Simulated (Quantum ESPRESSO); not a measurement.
# Magnetic state of ScFeGe from several starts, part 2 of 2

Wanted: the moments of ScFeGe and the energy of each order that was tried.

Quantum ESPRESSO 7.5; PBE; plane waves with GBRV 1.5 PBE potentials, no spin-orbit coupling.

So far, absolute magnetization (μB): step 2 (start 1: ferro +++) 7.94.

**3. Run 2, typed as ferri ++−**

Contents of pw.in:

```
&CONTROL
  calculation = 'scf'
  prefix = 'pwscf'
  outdir = './tmp'
  pseudo_dir = './pseudo'
  disk_io = 'nowf'
/
&SYSTEM
  ibrav = 0
  celldm(1) = 8
  nat = 9
  ntyp = 4
  ecutwfc = 40
  ecutrho = 280
  nbnd = 78
  occupations = 'smearing'
  smearing = 'fd'
  degauss = 0.00367493
  nspin = 2
  starting_magnetization(1) = 0
  starting_magnetization(2) = 0.175
  starting_magnetization(3) = -0.175
  starting_magnetization(4) = 0
/
&ELECTRONS
  conv_thr = 1.8d-08
  electron_maxstep = 150
  mixing_beta = 0.3
/
ATOMIC_SPECIES
Sc     44.9559 sc_pbe_v1.uspp.F.UPF
Fe1    55.8450 fe_pbe_v1.5.uspp.F.UPF
Fe2    55.8450 fe_pbe_v1.5.uspp.F.UPF
Ge     72.6300 ge_pbe_v1.4.uspp.F.UPF
CELL_PARAMETERS alat
   1.5555282480095    0.0000000000000    0.0000000000000
  -0.7777641240166    1.3471269790862    0.0000000000000
   0.0000000000000    0.0000000000000    0.9334477771768
ATOMIC_POSITIONS crystal
Sc      0.5839691600    0.0000000000    0.5000000000
Sc      0.4160308400    0.4160308400    0.5000000000
Sc      0.0000000000    0.5839691600    0.5000000000
Fe1     0.2294909900    0.0000000000    0.0000000000
Fe1     0.7705090100    0.7705090100    0.0000000000
Fe2     0.0000000000    0.2294909900    0.0000000000
Ge      0.0000000000    0.0000000000    0.5000000000
Ge      0.3333333300    0.6666666700    0.0000000000
Ge      0.6666666700    0.3333333300    0.0000000000
K_POINTS automatic
8 8 8 0 0 0
```

Run with:

```bash
> OMP_NUM_THREADS=1 mpirun -n 4 pw.x -nk 4 -in pw.in > pw.out
```

The log of the run:

```text
[banner, memory and clock lines left out]
Program PWSCF v.7.5 starts

     Message from routine setup:
     using ibrav=0 with symmetry is DISCOURAGED, use correct ibrav instead

     bravais-lattice index     =            0
     lattice parameter (alat)  =       8.0000  a.u.
     unit-cell volume          =    1001.4896 (a.u.)^3
     number of atoms/cell      =            9
     number of atomic types    =            4
     number of electrons       =       123.00
     number of Kohn-Sham states=           78
     kinetic-energy cutoff     =      40.0000  Ry
     charge density cutoff     =     280.0000  Ry
     scf convergence threshold =      1.8E-08
     mixing beta               =       0.3000
     number of iterations used =            8  plain     mixing
     Exchange-correlation=  SLA  PW   PBX  PBC
                           (   1   4   3   4   0   0   0)

     celldm(1)=   8.000000  celldm(2)=   0.000000  celldm(3)=   0.000000
     celldm(4)=   0.000000  celldm(5)=   0.000000  celldm(6)=   0.000000

     crystal axes: (cart. coord. in units of alat)
               a(1) = (   1.555528   0.000000   0.000000 )
               a(2) = (  -0.777764   1.347127   0.000000 )
               a(3) = (   0.000000   0.000000   0.933448 )

     reciprocal axes: (cart. coord. in units 2 pi/alat)
               b(1) = (  0.642868  0.371160 -0.000000 )
               b(2) = (  0.000000  0.742321  0.000000 )
               b(3) = (  0.000000 -0.000000  1.071297 )

     PseudoPot. # 1 for Sc read from file:
     sc_pbe_v1.uspp.F.UPF
     Pseudo is Ultrasoft + core correction, Zval = 11.0

     PseudoPot. # 2 for Fe read from file:
     fe_pbe_v1.5.uspp.F.UPF
     Pseudo is Ultrasoft + core correction, Zval = 16.0

     PseudoPot. # 3 for Fe read from file:
     fe_pbe_v1.5.uspp.F.UPF
     Pseudo is Ultrasoft + core correction, Zval = 16.0

     PseudoPot. # 4 for Ge read from file:
     ge_pbe_v1.4.uspp.F.UPF
     Pseudo is Ultrasoft + core correction, Zval = 14.0

     atomic species   valence    mass     pseudopotential
     Sc               11.00    44.95590     Sc( 1.00)
     Fe1              16.00    55.84500     Fe( 1.00)
     Fe2              16.00    55.84500     Fe( 1.00)
     Ge               14.00    72.63000     Ge( 1.00)

     Starting magnetic structure
     atomic species   magnetization
     Sc              0.000
     Fe1             0.175
     Fe2            -0.175
     Ge              0.000

      4 Sym. Ops. (no inversion) found

   Cartesian axes

     site n.     atom                  positions (alat units)
         1        Sc     tau(   1) = (   0.9083805   0.0000000   0.4667239  )
         2        Sc     tau(   2) = (   0.3235739   0.5604464   0.4667239  )
         3        Sc     tau(   3) = (  -0.4541903   0.7866806   0.4667239  )
         4        Fe1    tau(   4) = (   0.3569797   0.0000000   0.0000000  )
         5        Fe1    tau(   5) = (   0.5992743   1.0379735   0.0000000  )
         6        Fe2    tau(   6) = (  -0.1784899   0.3091535   0.0000000  )
         7        Ge     tau(   7) = (   0.0000000   0.0000000   0.4667239  )
         8        Ge     tau(   8) = (  -0.0000000   0.8980847   0.0000000  )
         9        Ge     tau(   9) = (   0.7777641   0.4490423   0.0000000  )

     number of k points=   105  Fermi-Dirac smearing, width (Ry)=  0.0037

     Number of k-points >= 100: set verbosity='high' to print them.

     Dense  grid:    79215 G-vectors     FFT dimensions: (  72,  72,  40)

     Smooth grid:    34141 G-vectors     FFT dimensions: (  54,  54,  32)

     Check: negative core charge=   -0.000023
     Generating pointlists ...
     new r_m :   0.2669 (alat units)  2.1356 (a.u.) for type    1
     new r_m :   0.2424 (alat units)  1.9391 (a.u.) for type    2
     new r_m :   0.2424 (alat units)  1.9391 (a.u.) for type    3
     new r_m :   0.2424 (alat units)  1.9391 (a.u.) for type    4

     Initial potential from superposition of free atoms

     starting charge     119.9902, renormalised to     123.0000
     Starting wfcs are  105 randomized atomic wfcs

     Self-consistent Calculation

     iteration #  1     ecut=    40.00 Ry     beta= 0.30
     Davidson diagonalization with overlap
     ethr =  1.00E-02,  avg # of iterations =  2.0

     total energy              =   -1668.06895342 Ry
     estimated scf accuracy    <      19.55021029 Ry

     total magnetization       =     0.46 Bohr mag/cell
     absolute magnetization    =     2.14 Bohr mag/cell

     iteration #  2     ecut=    40.00 Ry     beta= 0.30
     Davidson diagonalization with overlap
     ethr =  1.00E-02,  avg # of iterations =  5.1

     total energy              =   -1667.85204008 Ry
     estimated scf accuracy    <     134.57029278 Ry

     total magnetization       =     0.15 Bohr mag/cell
     absolute magnetization    =     0.35 Bohr mag/cell

     [... further iterations left out ...]

     iteration # 20     ecut=    40.00 Ry     beta= 0.30
     Davidson diagonalization with overlap
     ethr =  4.74E-11,  avg # of iterations =  2.0

     total energy              =   -1675.32064339 Ry
     estimated scf accuracy    <       0.00000003 Ry

     total magnetization       =     2.04 Bohr mag/cell
     absolute magnetization    =     7.02 Bohr mag/cell

     iteration # 21     ecut=    40.00 Ry     beta= 0.30
     Davidson diagonalization with overlap
     ethr =  2.51E-11,  avg # of iterations =  1.9

     Magnetic moment per site  (integrated on atomic sphere of radius R)
     atom   1 (R=0.267)  charge=  9.0625  magn= -0.0423
     atom   2 (R=0.267)  charge=  9.0625  magn= -0.0423
     atom   3 (R=0.267)  charge=  9.0589  magn= -0.0189
     atom   4 (R=0.242)  charge= 14.3590  magn=  2.0847
     atom   5 (R=0.242)  charge= 14.3590  magn=  2.0847
     atom   6 (R=0.242)  charge= 14.3704  magn= -1.9422
     atom   7 (R=0.242)  charge= 12.0159  magn= -0.0096
     atom   8 (R=0.242)  charge= 11.9732  magn= -0.0077
     atom   9 (R=0.242)  charge= 11.9732  magn= -0.0077

     End of self-consistent calculation

     Number of k-points >= 100: set verbosity='high' to print the bands.

     the Fermi energy is    12.9557 ev

!    total energy              =   -1675.32064340 Ry
     estimated scf accuracy    <       0.00000001 Ry
     smearing contrib. (-TS)   =      -0.00554425 Ry
     internal energy E=F+TS    =   -1675.31509916 Ry

     The total energy is F=E-TS. E is the sum of the following terms:
     one-electron contribution =    -920.11691698 Ry
     hartree contribution      =     536.80917367 Ry
     xc contribution           =    -302.87606042 Ry
     ewald contribution        =    -989.13129542 Ry

     total magnetization       =     2.04 Bohr mag/cell
     absolute magnetization    =     7.02 Bohr mag/cell

     convergence has been achieved in  21 iterations
```

Elapsed: 6.8 min, on 4 MPI ranks of Intel Xeon 6975P-C (Granite Rapids), shared host; peak memory 1.8 GiB; 27 min of CPU time.

Spin moment in the atom's sphere by atom:

```
atom  spin moment in the atom's sphere (μB)
 Sc1                                  -0.04
 Sc2                                  -0.04
 Sc3                                  -0.02
 Fe4                                   2.08
 Fe5                                   2.08
 Fe6                                  -1.94
 Ge7                                  -0.01
 Ge8                                  -0.01
 Ge9                                  -0.01
```

Numbers from this step:

| Item | Value |
| --- | --- |
| smearing term TS | 0.07543 eV |
| magnetization | 2.035 μB |
| absolute magnetization | 7.02 μB |
| final state | ferrimagnetic |

Spin density in the ac plane at fractional y = 0.000, with atoms of Sc and Fe and Ge within 0.2 Å of it.

Values in e/Å³, 6 rows by 16 columns, each cell a mean:
```
0.0 0.0 0.4 1.8 1.4 0.3 0.0 0.0 0.0 0.0 0.0 0.0 0.0 0.0 0.0 0.0
0.0 0.0 0.0 0.1 0.1 0.0 0.0 0.0 0.0 0.0 0.0 0.0 0.0 0.0 0.0 0.0
0.0 0.0 0.0 0.0 0.0 0.0 0.0 0.0 0.0 0.0 0.0 0.0 0.0 0.0 0.0 0.0
0.0 0.0 0.0 0.0 0.0 0.0 0.0 0.0 0.0 0.0 0.0 0.0 0.0 0.0 0.0 0.0
0.0 0.0 0.1 0.2 0.2 0.1 0.0 0.0 0.0 0.0 0.0 0.0 0.0 0.0 0.0 0.0
0.0 0.1 0.6 2.8 2.2 0.4 0.0 0.0 0.0 0.0 0.0 0.0 0.0 0.0 0.0 0.0
```
Columns run along a (6.6 Å), rows up along c (4.0 Å). Atoms in or near the plane, at fractional coordinates: Sc at (0.58, 0.50), Fe at (0.23, 0.00), Ge at (0.00, 0.50).

Valence density in the ac plane at fractional y = 0.000, with atoms of Sc and Fe and Ge within 0.2 Å of it. It is the smooth field of the valence electrons, not physical close to the nuclei.

Ten steps, logarithmic in the rise over the least value, from '0' (0 e/Å³) to '9' (40 e/Å³), each cell a mean:
```
013786200000000000
011332100000000000
111000000111000011
531000001455200124
961000002555410138
851000002555300127
321000000233100012
111111000000000001
012564100000000000
013887200000000000
```
Columns run along a (6.6 Å), rows up along c (4.0 Å). Atoms in or near the plane, at fractional coordinates: Sc at (0.58, 0.50), Fe at (0.23, 0.00), Ge at (0.00, 0.50).

**4. Start 3: no spin polarisation**

Contents of pw.in:

```
&CONTROL
  calculation = 'scf'
  prefix = 'pwscf'
  outdir = './tmp'
  pseudo_dir = './pseudo'
  disk_io = 'nowf'
/
&SYSTEM
  ibrav = 0
  celldm(1) = 8
  nat = 9
  ntyp = 3
  ecutwfc = 40
  ecutrho = 280
  nbnd = 77
  occupations = 'smearing'
  smearing = 'fd'
  degauss = 0.00367493
/
&ELECTRONS
  conv_thr = 1.8d-08
  electron_maxstep = 150
  mixing_beta = 0.3
/
ATOMIC_SPECIES
Sc     44.9559 sc_pbe_v1.uspp.F.UPF
Fe     55.8450 fe_pbe_v1.5.uspp.F.UPF
Ge     72.6300 ge_pbe_v1.4.uspp.F.UPF
CELL_PARAMETERS alat
   1.5555282480095    0.0000000000000    0.0000000000000
  -0.7777641240166    1.3471269790862    0.0000000000000
   0.0000000000000    0.0000000000000    0.9334477771768
ATOMIC_POSITIONS crystal
Sc      0.5839691600    0.0000000000    0.5000000000
Sc      0.4160308400    0.4160308400    0.5000000000
Sc      0.0000000000    0.5839691600    0.5000000000
Fe      0.2294909900    0.0000000000    0.0000000000
Fe      0.7705090100    0.7705090100    0.0000000000
Fe      0.0000000000    0.2294909900    0.0000000000
Ge      0.0000000000    0.0000000000    0.5000000000
Ge      0.3333333300    0.6666666700    0.0000000000
Ge      0.6666666700    0.3333333300    0.0000000000
K_POINTS automatic
8 8 8 0 0 0
```

The log of the run:

```text
     [... lines left out ...]
Program PWSCF v.7.5 starts
     [... lines left out ...]
     number of atoms/cell      =            9
     [... lines left out ...]
     number of electrons       =       123.00
     number of Kohn-Sham states=           77
     kinetic-energy cutoff     =      40.0000  Ry
     charge density cutoff     =     280.0000  Ry
     scf convergence threshold =      1.8E-08
     [... lines left out ...]
     12 Sym. Ops. (no inversion) found
     [... lines left out ...]
     number of k points=    50  Fermi-Dirac smearing, width (Ry)=  0.0037
     [... lines left out ...]
     iteration # 15     ecut=    40.00 Ry     beta= 0.30
     [... lines left out ...]
     the Fermi energy is    12.6973 ev
!    total energy              =   -1675.27799153 Ry
     estimated scf accuracy    <          3.6E-09 Ry
     smearing contrib. (-TS)   =      -0.00823050 Ry
     [... lines left out ...]
     convergence has been achieved in  15 iterations
```

Run time: 82 s. Hardware: 4 MPI ranks; peak memory 0.96 GiB.

This step gave:

```yaml
smearing_term_ts: 0.1120 eV
final_state: non-magnetic (no spin polarisation)
```

**5. An input with a fault**

As a test, an input with a fault in it is run.

Changes to pw.in since step 4:

```diff
@@ -9,3 +9,2 @@
   ibrav = 0
-  celldm(1) = 8
   nat = 9
@@ -14,6 +13,9 @@
   ecutrho = 280
-  nbnd = 77
+  nbnd = 81
   occupations = 'smearing'
   smearing = 'fd'
-  degauss = 0.00367493
+  nspin = 2
+  starting_magnetization(1) = 0
+  starting_magnetization(2) = 0.175
+  starting_magnetization(3) = 0
 /
@@ -21,3 +23,3 @@
   conv_thr = 1.8d-08
-  electron_maxstep = 150
+  electron_maxstep = 100
   mixing_beta = 0.3
@@ -28,6 +30,6 @@
 Ge     72.6300 ge_pbe_v1.4.uspp.F.UPF
-CELL_PARAMETERS alat
-   1.5555282480095    0.0000000000000    0.0000000000000
-  -0.7777641240166    1.3471269790862    0.0000000000000
-   0.0000000000000    0.0000000000000    0.9334477771768
+CELL_PARAMETERS angstrom
+   6.5852007981    0.0000000000    0.0000000000
+  -3.2926003991    5.7029511802    0.0000000000
+   0.0000000000    0.0000000000    3.9516743300
 ATOMIC_POSITIONS crystal
```

The log of the run:

```text
     [... lines left out ...]
Program PWSCF v.7.5 starts
     Error in routine  set_occupations (1):
      smearing requires a value for gaussian broadening (degauss)
 %%%%%%%%%%%%%%%%%%%%%%%%%%%%%%%%%%%%%%%%%%%%%%%%%%%%%%%%%%%%%%%%%%%%%%%%%%%%%%
     stopping ...
```

It took 0.7 s on 4 MPI ranks; peak memory 0.06 GiB.

The program refused the input before any cycle.

The program's message: “set_occupations (1): smearing requires a value for gaussian broadening (degauss)”

The fault put into the input: smearing without a width.

**6. Energies of the orders**

An order is kept where moments of 0.15 μB or more survive with the typed signs; meshes match where a doubled cell samples the same k points as the first cell.

Ferrimagnetic means that a moment over 0.15 μB on a transition or rare-earth metal, induced ones included, opposes the net moment. Orders:

| start | final state | typed order kept | energy over the lowest (meV a seeded atom) | largest site moment (μB) | net moment (μB a cell of the first run) | mesh matched | CPU time (s) |
| --- | --- | --- | --- | --- | --- | --- | --- |
| ferro +++ | ferromagnetic | yes | 0 | 2.255 | 6.196 | yes | 724.7 |
| ferri ++- | ferrimagnetic | yes | 37.1 | 2.085 | 2.035 | yes | 1627 |
| no spin polarisation | non-magnetic | - | 230.5 | 0 | 0 | yes | 327.6 |

**7. What came out**

```
lowest state found      : ferromagnetic (from ferro +++)
largest site moment     : 2.26 μB
next state with moments : ferrimagnetic, 37.1 meV a seeded atom higher
state without moments   : 231 meV a seeded atom higher
```

What this shows: Forming the moments gains more than four times the spread of the orders, as local moments do. Only these 3 starts were compared; other wavevectors, canted and longer-period orders were not.

[Logs and program files are shortened in this print: banners, set-up blocks, solver, clock and traceback lines can be left out without a mark of their own.]

[Logs are printed without paths, hosts, clocks, repeated set-up lines and the standing remarks that a program may print on its own settings, such as how far it seeks lower states.]

[Hosts, paths, dates, database ids (printed as entryN), source tags and the programs' standing remarks are cut or masked in the printed files.]

[Where a cell is said to come from a database of computed structures, the database is the Materials Project.]
